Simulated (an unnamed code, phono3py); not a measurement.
**Heat carried by phonons in RbCl (Fm-3m)**

How well does the lattice of RbCl conduct heat?

Measurements to reproduce:
- thermal conductivity 2.8 W/m/K near room temperature (given in “Combining the AFLOW GIBBS and Elastic Libraries to efficiently and robustly screen thermo-mechanical properties of solids”, 2017, arXiv:1611.05714)

Method: DFT LDA, scalar-relativistic, plane waves, PAW, in the unnamed code.

The database entry behind the starting cell differs from later determinations by our own check (about 0.5 % short), so it need not match the best structure at ambient conditions.

## (1) The structure

It takes space group Fm-3m (No. 225, cubic). Conventional cell: a = 6.548 Å, b = 6.548 Å, c = 6.548 Å, α = 90.00°, β = 90.00°, γ = 90.00°. Nearest to Rb lie 6 Cl at 3.27 Å. Cl has 6 Rb at 3.27 Å nearest. Farther neighbours and most contacts between anions are not listed.

## (2) A first coarse run

Before spending time, one coarse run tells the gap and the pressure of the starting cell.

input.yaml reads:

```yaml
crystal:
  lattice:
    - [0.0, 3.274, 3.274]
    - [3.274, 0.0, 3.274]
    - [3.274, 3.274, 0.0]
  atoms:
    - { symbol: Rb, position: [0.0, 0.0, 0.0] }
    - { symbol: Cl, position: [0.5, 0.5, 0.5] }
kpoints:
  mp_grid: { grid: [6, 6, 6] }
hamiltonian:
  xc: lda
scf:
  occupations: { method: gaussian, width: 0.1 }
output:
  forces: true
  stress: true
  eigenvalues: true
```

On the command line:

```bash
> dft run input.yaml --threads 16 --pin off --max-ram 30720MiB --backend cpu --events-out ev --progress --plain --runs-dir out
```

Numbers of over 12 decimals in the logs are rounded to 6 here.

What it wrote:

```text
Engine: dft, aarch64-unknown-linux-gnu
Pseudopotentials: kind: paw
Pseudopotential: Rb, paw, valence charge 9, recommended cutoff 420 eV (normal), Rb.paw
Pseudopotential: Cl, paw, valence charge 7, recommended cutoff 420 eV (normal), Cl.paw
Functional definition: SPW92
  exchange = slater_x
  correlation = pw_c
Crystal: 2 atoms, lattice volume = 70.189 Å³
Basis set: ecut = 420 eV, 1363 PW (Γ)
Bands: 12, of which v1, the nominal top of the filled ones, is band 8 counted from 1 (7 counted from 0)
Symmetry: 48 space group operations
Space group: Fm-3m (ITA 225), of the structure as read, at distance tolerance 4.1e-5 Å
k-points: 16 of 216
Non-local potential: Rb, projectors of the file, l = 0: 3, l = 1: 2, l = 2: 2
Non-local potential: Cl, projectors of the file, l = 0: 2, l = 1: 2, l = 2: 2
PAW form: soft (Blöchl's): semilocal exchange-correlation on the pseudo side does not see the compensation charge
PAW frozen core: Rb, regenerated for the run's functional, and the local potential with it (the file was generated under x = pbe(κ = 0.804, μ = 0.219515), c = pbe(β = 0.066725))
PAW frozen core: Cl, regenerated for the run's functional, and the local potential with it (the file was generated under x = pbe(κ = 0.804, μ = 0.219515), c = pbe(β = 0.066725))
PAW one-centre angular grid: Rb, 110 points (default); XC on 64 Gauss nodes
PAW one-centre angular grid: Cl, 110 points (default); XC on 64 Gauss nodes
Initial density: superposition of atomic densities (neutral atoms: chi_scale 0, normalization atom), corrected by the library's trained network
Initial wavefunctions: pseudopotential atomic-orbital guess
Functional: x = slater, c = lda
SCF iter   1: F=—  HF=-4218.737363 eV  |F-HF|=—  |Δ(HF+E_count)|=         —  Δρ=5.66e-3  dr2=2.62e-2  ethr=1.77e-3  ⟨swp⟩=8.2  Hψ=1334  notcnv=0
preconditioner: auto → none  [insulator: Δε(μ)=4.461 eV  Ē_g=13.431 eV  σ=0.100 eV  W_gap=1.00  n_scr=14 (ndim 8)  ℏωp=16.6 eV  f_vac=0.096  D(μ)=0.00/eV (n_scr^D=0)  ε∞_Penn≈2.5]
SCF iter   2: F=—  HF=-4218.730547 eV  |F-HF|=—  |Δ(HF+E_count)|=   6.82e-3  Δρ=2.67e-3  dr2=2.73e-3  ethr=1.64e-4  ⟨swp⟩=2.0  Hψ=358  notcnv=0
SCF iter   3: F=—  HF=-4218.729810 eV  |F-HF|=—  |Δ(HF+E_count)|=   7.37e-4  Δρ=1.10e-3  dr2=4.96e-4  ethr=1.71e-5  ⟨swp⟩=2.0  Hψ=240  notcnv=0
SCF iter   4: F=—  HF=-4218.729687 eV  |F-HF|=—  |Δ(HF+E_count)|=   1.23e-4  Δρ=7.05e-5  dr2=2.17e-6  ethr=3.10e-6  ⟨swp⟩=1.0  Hψ=192  notcnv=0
SCF iter   5: F=—  HF=-4218.729686 eV  |F-HF|=—  |Δ(HF+E_count)|=   5.84e-7  Δρ=1.01e-5  dr2=5.26e-8  ethr=1.35e-8  ⟨swp⟩=2.0  Hψ=320  notcnv=0
SCF iter   6: F=-4218.729686 eV  HF=-4218.729686 eV  |F-HF|=2.18e-10  |Δ(HF+E_count)|=   2.30e-8  Δρ=3.86e-6  dr2=2.15e-9  ethr=3.29e-10  ⟨swp⟩=3.7  Hψ=876  notcnv=0
SCF 1 converged in 6 iterations: F = -4218.729686 eV  dr2 = 2.15e-9
  greatest PAW one-centre occupation: 0.973 electrons in one spin orbital (limit 2), on the Rb atom at site 0 (counted from 0), in its partial waves of l = 0
SCF converged after 6 iterations
Free energy (F): -4218.729686 eV
Harris-Foulkes:  -4218.729686 eV  (|F-HF|=2.18e-10)
Internal energy: -4218.729686 eV  (E = F + TS)
E sigma→0 (E₀):  -4218.729686 eV
Fermi energy:    3.122662 eV
--- Per-component energies (eV) ---
  E_band       = -108.118532
  E_kinetic    = 354.364596
  E_local      = -807.511308  (includes V_loc(G=0)·N_el)
  E_nonlocal   = 207.534479
  E_hartree    = 216.953932
  E_xc         = -235.345044
  E_vxc        = -258.324251  (∫ρ·V_xc dr)
  E_paw        = -3148.849372  (= ΣΔE_a)
  E_vpaw       = -38.090180  (= ΣTr[D̂ρ^β])
  E_aug_tail   = 0.000098  (compensation charges beyond the density's cutoff)
  E_ewald      = -806.338818
  E_core_change = 0.461751  (= ΣΔE_core)
  E_smearing   = -0.000000  (= −TS)
  E_closure    = 0.000000  (closes the sum)
  Σ components = -4218.729686   (vs F -4218.729686, Δ=0.00e0)
--- Forces (eV/Å), atoms counted from 1 ---
  atom   1  Rb    -0.00000000    -0.00000000    -0.00000000
  atom   2  Cl     0.00000000     0.00000000    -0.00000000
  max |Σ_I F_I| component: 5.49e-30 eV/Å
--- Stress (GPa, compression-positive) ---
       -1.407351       0.000000       0.000000
       -0.000000      -1.407351       0.000000
        0.000000       0.000000      -1.407351
  P = ⅓ Tr σ = -1.4074 GPa (-14.074 kbar)
--- Band table (eV; the first three rows and the last of 16) ---
  k-point 0: bands = [... 4 lower, -7.0448, 0.8238, 0.8238, 0.8238, 5.4192, 8.5409, 8.5409, 8.5409]
  k-point 1: bands = [... 4 lower, -7.0378, 0.5336, 0.7254, 0.7254, 6.0723, 8.3385, 8.8942, 8.8942]
  k-point 2: bands = [... 4 lower, -7.0243, 0.0668, 0.5406, 0.5406, 7.4390, 8.3198, 9.8747, 9.8747]
  k-point 15: bands = [... 4 lower, -7.0642, 0.4307, 0.5205, 0.6340, 7.3822, 9.0618, 9.3593, 10.4606]
```

Elapsed: 0.36 s, on 16 threads of Arm Neoverse V2, shared host; peak memory 0.34 GiB.

The column dr2 measures how far the density is from self-consistency, as an energy; F and HF (Harris–Foulkes) agree once it is small.

This step gave:

```yaml
pressure: -1.407 GPa
gap_on_the_k_mesh: 4.595 eV
volume_per_atom: 35.09 Å³/atom
```

The start is under -1.4 GPa at this level and looks like an insulator or semiconductor on this mesh.

## (3) Relaxation

Phonons are second derivatives about a minimum, so cell and atoms are relaxed first, inside the symmetry of the start.

input.yaml, the sections that differ from step 2:

```yaml
scf:
  occupations: { method: gaussian, width: 0.02 }
output:
  forces: true
  stress: true
  eigenvalues: true
  write_density: true
  write_potential: true
  elf: true
  volumetric_format: npy
relax:
  adjacent_minimum: "off"
  f_tol: 0.005
  max_steps: 80
  cell: { stress_tol: 0.05 }
# crystal, kpoints, hamiltonian: as in step 2
```

What it wrote:

```text
[...]
Crystal: 2 atoms, lattice volume = 70.189 Å³
Basis set: ecut = 420 eV, 1363 PW (Γ)
Bands: 12, of which v1, the nominal top of the filled ones, is band 8 counted from 1 (7 counted from 0)
Symmetry: 48 space group operations
[...]
k-points: 16 of 216
[...]
SCF iter   1: F=—  HF=-4218.737350 eV  |F-HF|=—  |Δ(HF+E_count)|=         —  Δρ=5.61e-3  dr2=2.53e-2  ethr=1.77e-3  ⟨swp⟩=8.1  Hψ=1353  notcnv=0
[...]
SCF iter   6: F=-4218.729686 eV  HF=-4218.729686 eV  |F-HF|=3.74e-10  |Δ(HF+E_count)|=   2.17e-8  Δρ=4.20e-6  dr2=2.57e-9  ethr=3.06e-10  ⟨swp⟩=7.2  Hψ=1181  notcnv=0
the search or the solves at the SCF's close seem to have found levels that the self-consistency loop had missed (the run counts 1). By its estimate they hold under 1e-12 electrons; where the run keeps them, the occupations were computed again with them
SCF 1 converged in 6 iterations: F = -4218.729686 eV  dr2 = 2.57e-9
[...]
relax step   1: F+E_penalty+E_count = -4218.72968634 eV  Δ(F+E_penalty+E_count) = +0.000e0 eV  max|allowed force component| = 3.234e-29 eV/Å  Δτ_max = 0.0000 Å  P = -1.407 GPa  Ω = 70.189 Å³  (6 SCF iters, dr2 threshold 1.00e-7 eV, accepted)
Crystal: 2 atoms, lattice volume = 67.239 Å³
[...]
iter 1 solved again at ethr=9.21e-6 eV; its pass at ethr=3.10e-3 eV (dr2=1.47e-3 eV) is discarded
[...]
SCF iter   5: F=-4218.749597 eV  HF=-4218.749597 eV  |F-HF|=2.50e-8  |Δ(HF+E_count)|=   6.11e-8  Δρ=8.67e-6  dr2=5.39e-8  ethr=1.25e-9  ⟨swp⟩=8.4  Hψ=1466  notcnv=0
SCF 2 converged in 5 iterations: F = -4218.749597 eV  dr2 = 5.39e-8
relax step   2: F+E_penalty+E_count = -4218.74959735 eV  Δ(F+E_penalty+E_count) = -1.991e-2 eV  max|allowed force component| = 2.676e-29 eV/Å  Δτ_max = 0.0000 Å  P = -0.719 GPa  Ω = 67.239 Å³  energy of the carried Pulay correction = +3.616e-5 eV  (5 SCF iters, dr2 threshold 2.00e-7 eV, accepted)
Crystal: 2 atoms, lattice volume = 64.410 Å³
Basis set: ecut = 420 eV, 1243 PW (Γ)
[...]
SCF iter   5: F=-4218.755003 eV  HF=-4218.755003 eV  |F-HF|=1.06e-8  |Δ(HF+E_count)|=   5.14e-7  Δρ=1.59e-5  dr2=1.87e-7  ethr=1.25e-9  ⟨swp⟩=8.6  Hψ=1518  notcnv=0
SCF 3 converged in 5 iterations: F = -4218.755003 eV  dr2 = 1.87e-7
relax step   3: F+E_penalty+E_count = -4218.75500321 eV  Δ(F+E_penalty+E_count) = -5.406e-3 eV  max|allowed force component| = 1.459e-29 eV/Å  Δτ_max = 0.0000 Å  P = +0.150 GPa  Ω = 64.410 Å³  energy of the carried Pulay correction = +7.233e-5 eV  (5 SCF iters, dr2 threshold 2.00e-7 eV, accepted)
[...]
relax step   4: F+E_penalty+E_count = -4218.75520018 eV  Δ(F+E_penalty+E_count) = -1.970e-4 eV  max|allowed force component| = 2.728e-30 eV/Å  Δτ_max = 0.0000 Å  P = +0.004 GPa  Ω = 64.834 Å³  energy of the carried Pulay correction = +6.681e-5 eV  (5 SCF iters, dr2 threshold 5.61e-8 eV, accepted)
[...]
SCF iter   1: F=—  HF=-4218.755137 eV  |F-HF|=—  |Δ(HF+E_count)|=         —  Δρ=3.25e-5  dr2=8.00e-8  ethr=6.35e-7  ⟨swp⟩=3.6  Hψ=1921  notcnv=0
eigensolver tolerance schedule: the retry pair's looser diagonalisation over-reported the residual by 1268.77 of it (diagonalisation noise at 0.35 of the residual, at the tolerance the schedule requests for it); recorded, not acted on — ethr = c·dr2/N_el stays at c = 1.0e-1
[...]
SCF iter   2: F=—  HF=-4218.755141 eV  |F-HF|=—  |Δ(HF+E_count)|=   3.85e-6  Δρ=1.59e-5  dr2=1.91e-8  ethr=5.00e-10  ⟨swp⟩=2.8  Hψ=351  notcnv=0
[...]
SCF iter   5: F=-4218.755141 eV  HF=-4218.755141 eV  |F-HF|=3.64e-12  |Δ(HF+E_count)|=  4.55e-12  Δρ=8.95e-8  dr2=3.98e-12  ethr=1.00e-12  ⟨swp⟩=7.4  Hψ=981  notcnv=0
SCF 5 converged in 5 iterations: F = -4218.755141 eV  dr2 = 3.98e-12
relax step   5: F+E_penalty+E_count = -4218.75514125 eV  Δ(F+E_penalty+E_count) = +5.892e-5 eV  max|allowed force component| = 2.646e-30 eV/Å  Δτ_max = 0.0000 Å  P = +0.004 GPa  Ω = 64.834 Å³  stress off target by 3.83e-3 GPa  SCF on the basis re-selected at this cell (its energy is not comparable with the rows above)  (5 SCF iters)
basis re-selected at this cell: Δ(F+E_penalty+E_count) = +5.892e-5 eV, ΔP = -0.000 GPa vs the last step (what re-selecting the basis moved, of the pressure what is left beyond the Pulay correction that the steps carried, after the strain that the cell walked since its last selection, with what the two solves' SCF thresholds leave and, on support functions, any second-order correction that the steps lacked; it is no m [...]
SCF converged after 5 iterations
Free energy (F): -4218.755141 eV
[...]
Internal energy: -4218.755141 eV  (E = F + TS)
E sigma→0 (E₀):  -4218.755141 eV
Fermi energy:    3.816329 eV
[...]
--- Stress (GPa, compression-positive) ---
        0.003831      -0.000000      -0.000000
       -0.000000       0.003831      -0.000000
       -0.000000      -0.000000       0.003831
  P = ⅓ Tr σ = 0.0038 GPa (0.038 kbar)
--- Band table (eV; the first three rows and the last of 16) ---
  k-point 0: bands = [... 4 lower, -6.3083, 1.3915, 1.3915, 1.3915, 6.2410, 9.1359, 9.1359, 9.1359]
  k-point 1: bands = [... 4 lower, -6.2945, 1.0593, 1.2704, 1.2704, 6.9481, 8.9453, 9.5184, 9.5184]
  k-point 2: bands = [... 4 lower, -6.2676, 0.5279, 1.0451, 1.0451, 8.3654, 9.0175, 10.5872, 10.5872]
  k-point 15: bands = [... 4 lower, -6.3281, 0.9379, 1.1046, 1.2111, 7.9475, 9.8479, 10.3259, 11.3950]
--- Relaxed structure (4 steps of the walk, 4 accepted, 1 SCFs on fresh bases) ---
  F+E_penalty+E_count = -4218.75514125 eV   max|allowed force component| = 2.646e-30 eV/Å   (the final SCF, on the basis selected at the relaxed cell)
  cell:  # Å, volume = 64.8345 Å³
    - [0, 3.188541, 3.188541]
    - [3.188541, 0, 3.188541]
    - [3.188541, 3.188541, 0]
  atoms:
    - { symbol: Rb, position: [0, 0, 0] }
    - { symbol: Cl, position: [0.5, 0.5, 0.5] }
```

Elapsed: 1.5 s, on 16 threads; peak memory 0.37 GiB; 8.2 s of CPU time.

Step by step:

```
step  energy less that of the first step (eV)  largest force component (eV/Å)  pressure (GPa)  volume (Å³)
   1                                   0.0000                          0.0000           -1.41        70.19
   2                                  -0.0199                          0.0000           -0.72        67.24
   3                                  -0.0253                          0.0000            0.15        64.41
   4                                  -0.0255                          0.0000            0.00        64.83
  5*                                  -0.0255                          0.0000            0.00        64.83
```

Relaxation steps marked * repeat the geometry before them on a plane-wave basis chosen anew for their cell, so energy and pressure can jump there.

The run keeps the 48 symmetry operations that it works with, so distortions that break them were not tested.

```csv
"conventional cell, symmetrised",before,after,change
a (Å),6.548,6.377,-2.6 %
b (Å),6.548,6.377,-2.6 %
c (Å),6.548,6.377,-2.6 %
volume (Å³/atom),35.09,32.42,-7.6 %
```

Final coordinates:

```cif
data_structure
_symmetry_space_group_name_H-M 'P 1'
_symmetry_Int_Tables_number 1
_cell_length_a 4.5093
_cell_length_b 4.5093
_cell_length_c 4.5093
_cell_angle_alpha 60.000
_cell_angle_beta 60.000
_cell_angle_gamma 60.000
_cell_volume 64.83
loop_
_atom_site_label
_atom_site_type_symbol
_atom_site_fract_x
_atom_site_fract_y
_atom_site_fract_z
_atom_site_occupancy
Rb1 Rb 0.00000 0.00000 0.00000 1
Cl2 Cl 0.50000 0.50000 0.50000 1
```

This step gave:

| Property | Result |
| --- | --- |
| pressure | 0.003831 GPa |
| gap on the k-mesh | 4.850 eV |
| volume per atom | 32.42 Å³/atom |

ELF in the ac plane of the conventional cell at fractional y = 0.000, with atoms of Rb and Cl within 0.2 Å of it. It is the smooth field of the valence electrons, not physical close to the nuclei.

Ten even steps from '0' (0.01) to '9' (0.86), each cell a mean:
```
489514997699722895
999404899999611799
885102689998400378
221000244543100012
211000001100000012
775300145542001467
998511599997203899
899712898799404999
489722894179515996
699722895489514997
999611799999404899
998400378885102689
543100012221000244
100000012211000001
542001467775300145
997203899998511599
799404999899712898
179515996489722894
```
Columns run along a (6.4 Å), rows up along c (6.4 Å), edges of the conventional cell, whose origin can differ from the input's. Atoms in or near the plane, at fractional coordinates: Rb at (0.00, 0.00), Rb at (0.50, 0.50), Cl at (0.50, 0.00), Cl at (0.00, 0.50).

Electrostatic potential energy in the ac plane of the conventional cell at fractional y = 0.000, with atoms of Rb and Cl within 0.2 Å of it. With pseudopotentials it is smooth inside the atoms' cores, unlike the true potential.

Ten even steps from '_' (-95 eV) to '@' (8 eV), each cell a mean:
```
__..##@@@@@@@@**====++%%@@@@@@%%==__
--**%%@@@@@@@@%%****##@@@@@@@@@@##==
%%%%@@@@@@@@@@@@@@@@@@@@@@@@@@@@@@%%
@@@@@@@@@@@@@@@@@@@@@@@@@@@@@@@@@@@@
@@@@@@@@@@@@@@@@@@@@@@@@@@@@@@@@@@@@
@@@@@@@@@@@@@@@@@@@@@@@@@@@@@@@@@@@@
%%%%@@@@@@@@@@%%##**%%@@@@@@@@@@@@%%
++**%%@@@@@@%%**....--%%@@@@@@@@##++
==++%%@@@@@@%%--____..**@@@@@@@@**==
==++%%@@@@@@%%==____..##@@@@@@@@**==
**##@@@@@@@@@@##==--**%%@@@@@@@@%%**
@@@@@@@@@@@@@@@@%%%%%%@@@@@@@@@@@@@@
@@@@@@@@@@@@@@@@@@@@@@@@@@@@@@@@@@@@
@@@@@@@@@@@@@@@@@@@@@@@@@@@@@@@@@@@@
@@@@@@@@@@@@@@@@@@@@@@@@@@@@@@@@@@@@
**%%@@@@@@@@@@@@%%%%%%@@@@@@@@@@%%##
..--%%@@@@@@@@##++++**%%@@@@@@%%**..
__..**@@@@@@@@**====++%%@@@@@@%%--__
```
Columns run along a (6.4 Å; values clipped at the 3rd and 97th percentile), rows up along c (6.4 Å), edges of the conventional cell, whose origin can differ from the input's. Atoms in or near the plane, at fractional coordinates: Rb at (0.00, 0.00), Rb at (0.50, 0.50), Cl at (0.50, 0.00), Cl at (0.00, 0.50).

Valence density in the ac plane of the conventional cell at fractional y = 0.000, with atoms of Rb and Cl within 0.2 Å of it. It is the smooth field of the valence electrons, not physical close to the nuclei.

Values in e/Å³, 10 rows by 16 columns, each cell a mean:
```
1.8 1.6 0.6 0.1 0.1 0.3 1.1 1.5 1.3 1.4 0.6 0.2 0.1 0.3 1.2 1.9
0.6 0.4 0.1 0.0 0.0 0.1 0.3 0.5 0.5 0.4 0.2 0.1 0.0 0.1 0.3 0.5
0.1 0.1 0.1 0.0 0.0 0.0 0.1 0.1 0.1 0.1 0.1 0.0 0.0 0.0 0.1 0.1
0.9 0.6 0.2 0.1 0.0 0.1 0.4 0.9 1.0 0.7 0.2 0.1 0.1 0.2 0.4 0.8
1.0 1.5 0.7 0.2 0.1 0.4 1.5 1.9 1.7 1.8 0.8 0.2 0.1 0.4 1.2 1.4
1.3 1.4 0.6 0.2 0.1 0.3 1.2 1.9 1.8 1.6 0.6 0.1 0.1 0.3 1.1 1.5
0.5 0.4 0.2 0.1 0.0 0.1 0.3 0.5 0.6 0.4 0.1 0.0 0.0 0.1 0.3 0.5
0.1 0.1 0.1 0.0 0.0 0.0 0.1 0.1 0.1 0.1 0.1 0.0 0.0 0.0 0.1 0.1
1.0 0.7 0.2 0.1 0.1 0.2 0.4 0.8 0.9 0.6 0.2 0.1 0.0 0.1 0.4 0.9
1.7 1.8 0.8 0.2 0.1 0.4 1.2 1.4 1.0 1.5 0.7 0.2 0.1 0.4 1.5 1.9
```
Columns run along a (6.4 Å), rows up along c (6.4 Å), edges of the conventional cell, whose origin can differ from the input's. Atoms in or near the plane, at fractional coordinates: Rb at (0.00, 0.00), Rb at (0.50, 0.50), Cl at (0.50, 0.00), Cl at (0.00, 0.50).

The relaxation ends with a pressure of 0.00 GPa.

## (4) Relaxing to small residual forces and stress

The relaxation is repeated with tighter thresholds on force and stress, since phonons are sensitive to what is left; a change of mesh or smearing in the input moves the cell too.

input.yaml reads:

```yaml
crystal:
  lattice:
    - [0.0, 3.1885406509, 3.1885406509]
    - [3.1885406509, 0.0, 3.1885406509]
    - [3.1885406509, 3.1885406509, 0.0]
  atoms:
    - { symbol: Rb, position: [0.0, 0.0, 0.0] }
    - { symbol: Cl, position: [0.5, 0.5, 0.5] }
kpoints:
  mp_grid: { grid: [6, 6, 6] }
hamiltonian:
  xc: lda
scf:
  occupations: { method: fixed }
output:
  forces: true
  stress: true
  eigenvalues: true
relax:
  adjacent_minimum: "off"
  f_tol: 0.001
  max_steps: 60
  cell: { stress_tol: 0.01 }
```

What it wrote:

```text
[...]
Crystal: 2 atoms, lattice volume = 64.834 Å³
Basis set: ecut = 420 eV, 1243 PW (Γ)
Bands: 12, of which v1, the nominal top of the filled ones, is band 8 counted from 1 (7 counted from 0)
Symmetry: 48 space group operations
[...]
k-points: 16 of 216
[...]
k-point 15: bands = [... 4 lower, -6.3281, 0.9379, 1.1046, 1.2112, 7.9475, 9.8479, 10.3259, 11.3950]
--- Relaxed structure (1 steps of the walk, 1 accepted, 1 SCFs on fresh bases) ---
[...]
cell:  # Å, volume = 64.8345 Å³
    - [0.0, 3.1885406509, 3.1885406509]
    - [3.1885406509, 0.0, 3.1885406509]
    - [3.1885406509, 3.1885406509, 0.0]
  atoms:
    - { symbol: Rb, position: [0.0, 0.0, 0.0] }
    - { symbol: Cl, position: [0.500000, 0.500000, 0.500000] }
[key lines of the parts left out:]
SCF converged after 5 iterations
Free energy (F): -4218.755141 eV
Fermi energy:    1.391531 eV
P = ⅓ Tr σ = 0.0038 GPa (0.038 kbar)
```

Wall time 0.62 s (16 threads); peak memory 0.35 GiB; 3 s of CPU time.

Little changed from the start: no atom moved by 0.005 Å and no cell edge by 0.1 %.

Numbers from this step:

```yaml
pressure: 0.003833 GPa
```

The residual pressure is 0.0038 GPa, small enough for phonons.

(Part 1 of 3 ends here.)

[Logs are printed without paths, hosts, clocks, repeated set-up lines and the standing remarks that a program may print on its own settings, such as how far it seeks lower states.]

[Hosts, paths, dates, database ids (printed as entryN), source tags and the programs' standing remarks are cut or masked in the printed files.]

[A step with changed settings may run another functional than the one named; its input shows which.]
